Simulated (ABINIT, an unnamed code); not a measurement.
NaMgF3 (Pm-3m), treated twice.

```
Na Mg F
1.0
     3.95084    0.00000    0.00000
     0.00000    3.95084    0.00000
     0.00000    0.00000    3.95084
Na Mg F
1 1 3
Direct
  0.00000 0.00000 0.00000
  0.50000 0.50000 0.50000
  0.50000 0.50000 0.00000
  0.50000 0.00000 0.50000
  0.00000 0.50000 0.50000
```

The cell and positions are those that the Materials Project relaxed with its own functionals (PBE, PBE+U or r2SCAN), kept fixed.

The first (ABINIT, G0W0 on LDA, norm-conserving files, 2×2×2 mesh, 60 bands, screening to 114.3 eV, Godby-Needs plasmon pole) moved the gap on the mesh from 5.65 eV to 10.12 eV.

Question: What gap does the second give (ABINIT, G0W0 on LDA, norm-conserving files, 2×2×2 mesh, 120 bands, screening to 176.9 eV, Godby-Needs plasmon pole)?

9.99 eV, that is −0.13 eV from the first. More bands and a higher cutoff deepen the correlation part, unequally for the two edges.

In the G0W0 run levels were corrected at 2 k points alone, so a gap called «on the mesh» is the least over those, and an edge elsewhere would be missed.

The 2×2×2 mesh is coarse for this cell, which bears on the long-range parts of exchange and screening.

Measured cost of this study's runs, whether or not they are used above (ABINIT, LDA, NaMgF3, 5 atoms, cutoff 38 Ha), all on 1 thread of Intel Xeon Platinum 8375C at 2.90GHz (Ice Lake), shared host:

| run | k-mesh | bands | screening cutoff | frequencies | wall time |
| --- | --- | --- | --- | --- | --- |
| SCF | 6×6×6 | – | – | – | 71 s |
| states at fixed density | 2×2×2 | 132 | – | – | 60 s |
| screening | 2×2×2 | 60 | 4.2 Ha | plasmon pole | 12 s |
| G0W0 self-energy | 2×2×2 | 60 | 4.2 Ha | plasmon pole | 7.6 s |
| screening | 2×2×2 | 120 | 6.5 Ha | plasmon pole | 37 s |
| G0W0 self-energy | 2×2×2 | 120 | 6.5 Ha | plasmon pole | 30 s |

Each time is that of one step. Some steps read the files of earlier runs, which need not all be listed here.

[Paths, hosts, dates, memory and timing lines, banners, echoed tables and standing remarks are left out of the program output.]

[Logs are printed without paths, hosts, clocks, repeated set-up lines and the standing remarks that a program may print on its own settings, such as how far it seeks lower states.]

[Runs of the session that timed out or met a known fault of the program may be left out.]

[Hosts, paths, dates, database ids (printed as entryN), source tags and the programs' standing remarks are cut or masked in the printed files.]

[G0W0 gaps are taken among the corrected bands and points alone; a level outside them can change the order at an edge.]

[Where the unnamed code stands beside ABINIT at settings called matched, ABINIT's density can come from a denser mesh and the files from another edition; pairs whose starting gaps differed by over 0.03 eV were left out, so agreement reads better than it is.]
